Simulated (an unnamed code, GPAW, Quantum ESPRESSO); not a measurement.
# Simulated XPS, UPS and emission spectra of ZnAu, part 5 of 9

Aim: the valence spectrum of ZnAu from He I to hard X-rays, and which orbitals make each feature.

unnamed code, Quantum ESPRESSO 7.5 and GPAW 26.7.0; DFT, PBEsol, plane-wave PAW, default files, scalar-relativistic (the session's first sound run).

So far. Step 2 (Self-consistent run, DOS and bands): The DOS rests on a finite mesh, so a small value at the Fermi level is uncertain. At the Fermi level the DOS is 0.49 states/eV a cell. Step 6 (Quantum ESPRESSO: self-consistent run): The run ends at a pressure of -2.58 GPa.

## (8) Projected DOS and spectra

Level of this step: DFT, PBEsol, plane waves, ultrasoft GBRV pseudopotentials, scalar-relativistic (Quantum ESPRESSO).

projwfc.x splits the states by atom and shell, which the spectra need, since each shell has its own cross section.

The input, projwfc.in:

```
&projwfc
  prefix = 'pes'
  outdir = './tmp'
  filpdos = 'pes'
  ngauss = 0
  degauss = 0.00735
  DeltaE = 0.05
  Emin = -14.63
  Emax = 27.37
/
```

Run with:

```
$ OMP_NUM_THREADS=1 mpirun -n 4 projwfc.x -nk 4 -in projwfc.in > projwfc.out
```

The log of the run:

```text
[banner, memory and clock lines left out]
Program PROJWFC v.7.5 starts

          URL

     ./tmp/pes.save/

     IMPORTANT: XC functional enforced from input :
     Exchange-correlation= PBESOL
                           (   1   4  10   8   0   0   0)
     Any further DFT definition will be discarded
     Please, verify this is what you really want

     G-vector sticks info

     Check: negative core charge=   -0.000007

     Gaussian broadening (read from input): ngauss,degauss=   0    0.007350

     Calling projwave ....

  Problem Sizes
  natomwfc =           22
  nbnd     =           24
  nkstot   =          220
  npwx     =          922
  nkb      =           43

     Atomic states used for projection
     (read from pseudopotential files):

     state #   1: atom   1 (Au ), wfc  1 (l=2 m= 1)
     state #   2: atom   1 (Au ), wfc  1 (l=2 m= 2)
     state #   3: atom   1 (Au ), wfc  1 (l=2 m= 3)
     state #   4: atom   1 (Au ), wfc  1 (l=2 m= 4)
     state #   5: atom   1 (Au ), wfc  1 (l=2 m= 5)
     state #   6: atom   1 (Au ), wfc  2 (l=0 m= 1)
     state #   7: atom   1 (Au ), wfc  3 (l=1 m= 1)
     state #   8: atom   1 (Au ), wfc  3 (l=1 m= 2)
     state #   9: atom   1 (Au ), wfc  3 (l=1 m= 3)
     state #  10: atom   2 (Zn ), wfc  1 (l=0 m= 1)
     state #  11: atom   2 (Zn ), wfc  2 (l=1 m= 1)
     state #  12: atom   2 (Zn ), wfc  2 (l=1 m= 2)
     state #  13: atom   2 (Zn ), wfc  2 (l=1 m= 3)
     state #  14: atom   2 (Zn ), wfc  3 (l=2 m= 1)
     state #  15: atom   2 (Zn ), wfc  3 (l=2 m= 2)
     state #  16: atom   2 (Zn ), wfc  3 (l=2 m= 3)
     state #  17: atom   2 (Zn ), wfc  3 (l=2 m= 4)
     state #  18: atom   2 (Zn ), wfc  3 (l=2 m= 5)
     state #  19: atom   2 (Zn ), wfc  4 (l=0 m= 1)
     state #  20: atom   2 (Zn ), wfc  5 (l=1 m= 1)
     state #  21: atom   2 (Zn ), wfc  5 (l=1 m= 2)
     state #  22: atom   2 (Zn ), wfc  5 (l=1 m= 3)

 k =   0.0000000000  0.0000000000  0.0000000000
==== e(   1) =  -110.72927 eV ====
     psi = 0.984*[#  10]+0.016*[#   6]
    |psi|^2 = 1.000
==== e(   2) =   -65.05106 eV ====
     psi = 0.330*[#  11]+0.330*[#  12]+0.330*[#  13]+0.003*[#   7]+0.003*[#   8]
          +0.003*[#   9]
    |psi|^2 = 1.000
==== e(   3) =   -65.05106 eV ====
     psi = 0.330*[#  11]+0.330*[#  12]+0.330*[#  13]+0.003*[#   7]+0.003*[#   8]
          +0.003*[#   9]
    |psi|^2 = 1.000
==== e(   4) =   -65.05106 eV ====
     psi = 0.330*[#  11]+0.330*[#  12]+0.330*[#  13]+0.003*[#   7]+0.003*[#   8]
          +0.003*[#   9]
    |psi|^2 = 1.000
==== e(   5) =     4.68757 eV ====
     psi = 0.502*[#   6]+0.489*[#  19]+0.008*[#  10]
    |psi|^2 = 0.999
==== e(   6) =     7.24908 eV ====
     psi = 0.396*[#  14]+0.396*[#  17]+0.103*[#   1]+0.103*[#   4]
    |psi|^2 = 0.999
==== e(   7) =     7.24908 eV ====
     psi = 0.396*[#  14]+0.396*[#  17]+0.103*[#   1]+0.103*[#   4]
    |psi|^2 = 0.999
==== e(   8) =     7.95575 eV ====
     psi = 0.316*[#  15]+0.316*[#  16]+0.316*[#  18]+0.018*[#   2]+0.018*[#   3]
          +0.018*[#   5]
    |psi|^2 = 1.000
==== e(   9) =     7.95575 eV ====
     psi = 0.316*[#  15]+0.316*[#  16]+0.316*[#  18]+0.018*[#   2]+0.018*[#   3]
          +0.018*[#   5]
    |psi|^2 = 1.000
==== e(  10) =     7.95575 eV ====
     psi = 0.316*[#  15]+0.316*[#  16]+0.316*[#  18]+0.018*[#   2]+0.018*[#   3]
          +0.018*[#   5]
    |psi|^2 = 1.000
==== e(  11) =     9.92567 eV ====
     psi = 0.396*[#   1]+0.396*[#   4]+0.104*[#  14]+0.104*[#  17]
    |psi|^2 = 0.999
==== e(  12) =     9.92567 eV ====
     psi = 0.396*[#   1]+0.396*[#   4]+0.104*[#  14]+0.104*[#  17]
    |psi|^2 = 0.999
==== e(  13) =    11.61028 eV ====
     psi = 0.316*[#   2]+0.316*[#   3]+0.316*[#   5]+0.018*[#  15]+0.018*[#  16]
          +0.018*[#  18]
    |psi|^2 = 1.000
==== e(  14) =    11.61028 eV ====
     psi = 0.316*[#   2]+0.316*[#   3]+0.316*[#   5]+0.018*[#  15]+0.018*[#  16]
          +0.018*[#  18]
    |psi|^2 = 1.000
==== e(  15) =    11.61028 eV ====
     psi = 0.316*[#   2]+0.316*[#   3]+0.316*[#   5]+0.018*[#  15]+0.018*[#  16]
          +0.018*[#  18]
    |psi|^2 = 1.000
==== e(  16) =    20.28653 eV ====
     psi = 0.209*[#  20]+0.209*[#  21]+0.209*[#  22]+0.120*[#   7]+0.120*[#   8]
          +0.120*[#   9]
    |psi|^2 = 0.988
[...]
psi = 0.209*[#  20]+0.209*[#  21]+0.209*[#  22]+0.120*[#   7]+0.120*[#   8]
          +0.120*[#   9]
[...]
psi = 0.209*[#  20]+0.209*[#  21]+0.209*[#  22]+0.120*[#   7]+0.120*[#   8]
          +0.120*[#   9]
[...]
psi = 0.507*[#  19]+0.480*[#   6]+0.007*[#  10]
[...]
k =   0.0000000000  0.0000000000  0.0555555556
[...]
psi = 0.978*[#  10]+0.012*[#   6]+0.002*[#   7]+0.002*[#   8]+0.002*[#   9]
          +0.001*[#  20]+0.001*[#  21]+0.001*[#  22]
[...]
psi = 0.331*[#  11]+0.331*[#  12]+0.331*[#  13]+0.002*[#   7]+0.002*[#   8]
          +0.002*[#   9]
[...]
psi = 0.330*[#  11]+0.330*[#  12]+0.330*[#  13]+0.003*[#   7]+0.003*[#   8]
          +0.003*[#   9]
[...]
psi = 0.330*[#  11]+0.330*[#  12]+0.330*[#  13]+0.003*[#   7]+0.003*[#   8]
          +0.003*[#   9]
[...]
+0.014*[#  20]+0.014*[#  21]+0.014*[#  22]+0.010*[#  10]
[...]
psi = 0.398*[#  14]+0.398*[#  17]+0.102*[#   1]+0.102*[#   4]
[...]
psi = 0.398*[#  14]+0.398*[#  17]+0.101*[#   1]+0.101*[#   4]
[...]
+0.017*[#   5]
[...]
psi = 0.398*[#   1]+0.398*[#   4]+0.102*[#  14]+0.102*[#  17]
[...]
psi = 0.397*[#   1]+0.397*[#   4]+0.102*[#  14]+0.102*[#  17]
[...]
+0.105*[#   9]+0.057*[#  19]+0.040*[#   6]+0.001*[#   1]+0.001*[#   4]

[...]
+0.016*[#  20]+0.016*[#  21]+0.016*[#  22]+0.007*[#  10]
[...]
k =   0.0000000000  0.0000000000  0.1111111111
[...]
+0.003*[#  20]+0.003*[#  21]+0.003*[#  22]+0.001*[#  19]
[...]
psi = 0.332*[#  11]+0.332*[#  12]+0.332*[#  13]+0.001*[#   6]
[...]
+0.042*[#  20]+0.042*[#  21]+0.042*[#  22]+0.012*[#  10]
[...]
psi = 0.404*[#  14]+0.404*[#  17]+0.096*[#   1]+0.096*[#   4]
[...]
+0.001*[#  21]+0.001*[#  22]
[...]
psi = 0.403*[#   1]+0.403*[#   4]+0.096*[#  14]+0.096*[#  17]
[...]
+0.001*[#  21]+0.001*[#  22]+0.001*[#   7]+0.001*[#   8]+0.001*[#   9]
[...]
k =   0.0000000000  0.0000000000  0.4444444444
[...]
psi = 0.333*[#  11]+0.333*[#  12]+0.333*[#  13]
[...]
psi = 0.333*[#  11]+0.333*[#  12]+0.333*[#  13]
[...]
psi = 0.333*[#  11]+0.333*[#  12]+0.333*[#  13]
[...]
+0.036*[#   1]+0.036*[#   4]+0.006*[#  10]
[...]
+0.004*[#   8]+0.004*[#   9]
[...]
+0.006*[#  21]+0.006*[#  22]+0.004*[#   6]
[...]
k =   0.0000000000  0.0000000000 -0.5000000000
[...]
+0.056*[#   9]+0.004*[#  10]
[...]
psi = 0.499*[#  14]+0.499*[#  17]
[...]
psi = 0.500*[#   1]+0.500*[#   4]
[...]
+0.121*[#  17]+0.010*[#  10]
[...]
k =   0.0000000000  0.0555555556  0.0555555556
[...]
+0.002*[#  20]+0.002*[#  21]+0.002*[#  22]
[...]
+0.117*[#   9]+0.002*[#   1]+0.002*[#   4]
[...]
psi = 0.002*[#   6]+0.002*[#  19]
[...]
+0.004*[#  21]+0.004*[#  22]+0.003*[#  19]
[...]
k =   0.0000000000  0.0555555556  0.1111111111
[...]
+0.001*[#  21]+0.001*[#  22]
[...]
+0.002*[#   3]+0.002*[#   4]+0.002*[#   5]
[...]
+0.001*[#  20]+0.001*[#  21]+0.001*[#  22]
[...]
k =   0.0000000000  0.0555555556  0.1666666667
[...]
psi = 0.413*[#   1]+0.413*[#   4]+0.085*[#  14]+0.085*[#  17]
[...]
k =   0.0000000000  0.0555555556  0.2222222222
[...]
psi = 0.426*[#  14]+0.426*[#  17]+0.072*[#   1]+0.072*[#   4]
[...]
psi = 0.426*[#   1]+0.426*[#   4]+0.072*[#  14]+0.072*[#  17]
[...]
k =   0.0000000000  0.0555555556  0.2777777778
[...]
psi = 0.440*[#  14]+0.440*[#  17]+0.056*[#   1]+0.056*[#   4]
[...]
psi = 0.441*[#   1]+0.441*[#   4]+0.056*[#  14]+0.056*[#  17]
[...]
k =   0.0000000000  0.0555555556  0.3333333333
[...]
psi = 0.003*[#   6]+0.001*[#  20]+0.001*[#  21]+0.001*[#  22]
[...]
psi = 0.001*[#   6]
[...]
k =   0.0000000000  0.1111111111  0.1111111111
[...]
psi = 0.408*[#  14]+0.408*[#  17]+0.089*[#   1]+0.089*[#   4]
[...]
psi = 0.406*[#   1]+0.406*[#   4]+0.090*[#  14]+0.090*[#  17]
[...]
k =   0.0000000000  0.1111111111  0.1666666667
[...]
k =   0.0000000000  0.1111111111  0.2222222222
[...]
k =   0.0000000000  0.1111111111  0.2777777778
[...]
+0.003*[
[... cut ...]
#  22]+0.011*[#   2]+0.011*[#   3]+0.011*[#   5]
[...]
k =   0.3333333333  0.3333333333  0.3333333333
[...]
+0.001*[#  19]+0.001*[#  20]+0.001*[#  21]+0.001*[#  22]
[...]
+0.003*[#  10]+0.002*[#  20]+0.002*[#  21]+0.002*[#  22]
[...]
+0.018*[#   4]+0.003*[#  15]+0.003*[#  16]+0.003*[#  18]
[...]
+0.018*[#   4]+0.003*[#  15]+0.003*[#  16]+0.003*[#  18]
[...]
k =   0.3333333333  0.3333333333  0.3888888889
[...]
psi = 0.333*[#  11]+0.333*[#  12]+0.333*[#  13]
[...]
psi = 0.333*[#  11]+0.333*[#  12]+0.333*[#  13]
[...]
+0.002*[#   8]+0.002*[#   9]
[...]
+0.015*[#  18]+0.001*[#  10]
[...]
+0.004*[#  15]+0.004*[#  16]+0.004*[#  18]
[...]
+0.003*[#   9]+0.003*[#   6]
[...]
+0.002*[#  16]+0.002*[#  18]
[...]
+0.013*[#   4]+0.003*[#  15]+0.003*[#  16]+0.003*[#  18]
[...]
+0.005*[#   5]+0.002*[#  10]
[...]
+0.002*[#   4]+0.001*[#  15]+0.001*[#  16]+0.001*[#  18]
[...]
+0.002*[#   5]+0.001*[#  10]
[...]
k =   0.3333333333  0.3333333333  0.4444444444
[...]
psi = 0.993*[#  10]+0.002*[#  19]
[...]
psi = 0.333*[#  11]+0.333*[#  12]+0.333*[#  13]
[...]
psi = 0.333*[#  11]+0.333*[#  12]+0.333*[#  13]
[...]
psi = 0.333*[#  11]+0.333*[#  12]+0.333*[#  13]
[...]
+0.003*[#   1]+0.003*[#   4]
[...]
+0.003*[#   5]+0.001*[#  14]+0.001*[#  17]
[...]
+0.002*[#  18]
[...]
+0.008*[#   6]
[...]
+0.001*[#  15]+0.001*[#  16]+0.001*[#  18]
[...]
+0.006*[#   8]+0.006*[#   9]+0.001*[#  19]
[...]
+0.001*[#   5]
[...]
+0.018*[#  18]
[...]
+0.006*[#  18]
[...]
+0.007*[#   5]+0.004*[#  10]+0.002*[#   1]+0.002*[#   4]
[...]
+0.011*[#   4]+0.003*[#  15]+0.003*[#  16]+0.003*[#  18]
[...]
+0.011*[#   5]
[...]
+0.002*[#   4]
[...]
+0.003*[#  19]
[...]
k =   0.3333333333  0.3333333333 -0.5000000000
[...]
psi = 0.994*[#  10]+0.002*[#  19]
[...]
psi = 0.333*[#  11]+0.333*[#  12]+0.333*[#  13]
[...]
psi = 0.333*[#  11]+0.333*[#  12]+0.333*[#  13]
[...]
psi = 0.333*[#  11]+0.333*[#  12]+0.333*[#  13]
[...]
+0.004*[#   1]+0.004*[#   4]
[...]
+0.051*[#   5]+0.012*[#  14]+0.012*[#  17]+0.010*[#  19]+0.002*[#  20]
          +0.002*[#  21]+0.002*[#  22]+0.001*[#   7]+0.001*[#   8]+0.001*[#   9]

    |psi|^2 = 1.000
==== e(   7) =     7.69576 eV ====
     psi = 0.320*[#  15]+0.320*[#  16]+0.320*[#  18]+0.011*[#   1]+0.011*[#   4]
          +0.006*[#   7]+0.006*[#   8]+0.006*[#   9]
    |psi|^2 = 1.000
==== e(   8) =     7.97145 eV ====
     psi = 0.433*[#  14]+0.433*[#  17]+0.038*[#   2]+0.038*[#   3]+0.038*[#   5]
          +0.007*[#  20]+0.007*[#  21]+0.007*[#  22]
    |psi|^2 = 1.000
==== e(   9) =     8.11002 eV ====
     psi = 0.400*[#  14]+0.400*[#  17]+0.028*[#  15]+0.028*[#  16]+0.028*[#  18]
          +0.023*[#   2]+0.023*[#   3]+0.023*[#   5]+0.016*[#  19]+0.007*[#  20]
          +0.007*[#  21]+0.007*[#  22]+0.004*[#   7]+0.004*[#   8]+0.004*[#   9]

    |psi|^2 = 1.000
==== e(  10) =     8.98620 eV ====
     psi = 0.180*[#   2]+0.180*[#   3]+0.180*[#   5]+0.089*[#  19]+0.088*[#  14]
          +0.088*[#  17]+0.029*[#  15]+0.029*[#  16]+0.029*[#  18]+0.027*[#  20]
          +0.027*[#  21]+0.027*[#  22]+0.009*[#   7]+0.009*[#   8]+0.009*[#   9]

    |psi|^2 = 1.000
==== e(  11) =     9.47621 eV ====
     psi = 0.251*[#   2]+0.251*[#   3]+0.251*[#   5]+0.053*[#  20]+0.053*[#  21]
          +0.053*[#  22]+0.016*[#   6]+0.013*[#   1]+0.013*[#   4]+0.008*[#   7]
          +0.008*[#   8]+0.008*[#   9]+0.007*[#  15]+0.007*[#  16]+0.007*[#  18]

    |psi|^2 = 1.000
==== e(  12) =     9.48120 eV ====
     psi = 0.264*[#   2]+0.264*[#   3]+0.264*[#   5]+0.066*[#  14]+0.066*[#  17]
          +0.025*[#  20]+0.025*[#  21]+0.025*[#  22]
    |psi|^2 = 1.000
==== e(  13) =    11.39080 eV ====
     psi = 0.476*[#   1]+0.476*[#   4]+0.009*[#  15]+0.009*[#  16]+0.009*[#  18]
          +0.006*[#   7]+0.006*[#   8]+0.006*[#   9]
    |psi|^2 = 1.000
==== e(  14) =    11.80339 eV ====
     psi = 0.436*[#   1]+0.436*[#   4]+0.018*[#   6]+0.017*[#   2]+0.017*[#   3]
          +0.017*[#   5]+0.011*[#  15]+0.011*[#  16]+0.011*[#  18]+0.006
```

This step gave:

* share of occupied states in no projected shell: 9.00e-4 of the occupied states in the window
* DOS at the Fermi level: 0.383 states/eV/cell

This run's widths, added to any smearing of the DOS itself: Gaussian 0.15 eV, Lorentzian 0.2 eV plus 0.08 an eV of depth. Intensity against binding energy, zero at the Fermi level; values in % of the maximum within 13 eV:

| binding energy (eV) | 21.2 eV | 40.8 eV | 250 eV | 1486.7 eV | 5950 eV |
| --- | --- | --- | --- | --- | --- |
| -1.0 | 1.08 | 1.11 | 0.369 | 1.25 | 1.07 |
| -0.5 | 1.42 | 1.44 | 0.431 | 1.61 | 1.43 |
| 0.0 | 3.15 | 3.02 | 0.622 | 3.49 | 3.49 |
| 0.5 | 5.97 | 5.62 | 0.907 | 6.44 | 6.67 |
| 1.0 | 7.38 | 7.04 | 1.05 | 7.87 | 8.07 |
| 1.5 | 9.78 | 9.43 | 1.25 | 10.2 | 10.4 |
| 2.0 | 12.9 | 12.6 | 1.48 | 13.4 | 13.5 |
| 2.5 | 13.7 | 13.5 | 1.71 | 14.1 | 14.0 |
| 3.0 | 21.6 | 21.5 | 2.32 | 22.0 | 21.8 |
| 3.5 | 47.8 | 47.7 | 3.97 | 47.9 | 47.9 |
| 4.0 | 97.0 | 96.9 | 7.57 | 96.9 | 97.0 |
| 4.5 | 97.2 | 97.2 | 8.32 | 97.5 | 97.1 |
| 5.0 | 88.4 | 88.8 | 10.1 | 90.2 | 88.1 |
| 5.5 | 79.8 | 80.8 | 13.2 | 83.9 | 79.3 |
| 6.0 | 44.5 | 46.1 | 14.7 | 51.0 | 43.6 |
| 6.5 | 32.3 | 35.6 | 24.6 | 45.0 | 30.3 |
| 7.0 | 29.8 | 37.7 | 52.5 | 58.0 | 24.0 |
| 7.5 | 42.9 | 58.0 | 98.2 | 95.9 | 31.2 |
| 8.0 | 34.6 | 45.2 | 70.1 | 72.5 | 27.0 |
| 8.5 | 15.9 | 20.0 | 28.2 | 31.3 | 13.4 |
| 9.0 | 7.54 | 9.15 | 12.1 | 14.2 | 6.79 |
| 9.5 | 4.41 | 5.22 | 6.49 | 8.05 | 4.21 |
| 10.0 | 2.94 | 3.43 | 4.03 | 5.23 | 2.91 |
| 10.5 | 2.10 | 2.45 | 2.75 | 3.67 | 2.08 |
| 11.0 | 1.59 | 1.85 | 1.99 | 2.69 | 1.51 |
| 11.5 | - | 1.46 | 1.51 | 2.08 | 1.16 |
| 12.0 | - | 1.19 | 1.19 | 1.67 | 0.941 |

Spectra as before, but with a recipe of its own (widths, and in some runs the light), which changes peak heights and what is resolved: Gaussian 0.15 eV, Lorentzian 0.2 eV plus 0.08 times the binding energy, unpolarised light, analyser at 54.7°, Fermi edge at 20 K; some photon energies differ too.

(Continued in part 6 of 9.)

[Logs are printed without paths, hosts, clocks, repeated set-up lines and the standing remarks that a program may print on its own settings, such as how far it seeks lower states.]

[Hosts, paths, dates, database ids (printed as entryN), source tags and the programs' standing remarks are cut or masked in the printed files.]

[Maps of the electrostatic potential energy from the unnamed code leave out the sawtooth potential of an applied field or a dipole correction, so their vacuum need not be flat; work functions include it.]

[Peak lists hold at most the 14 tallest peaks of each spectrum; further lines can be left out.]
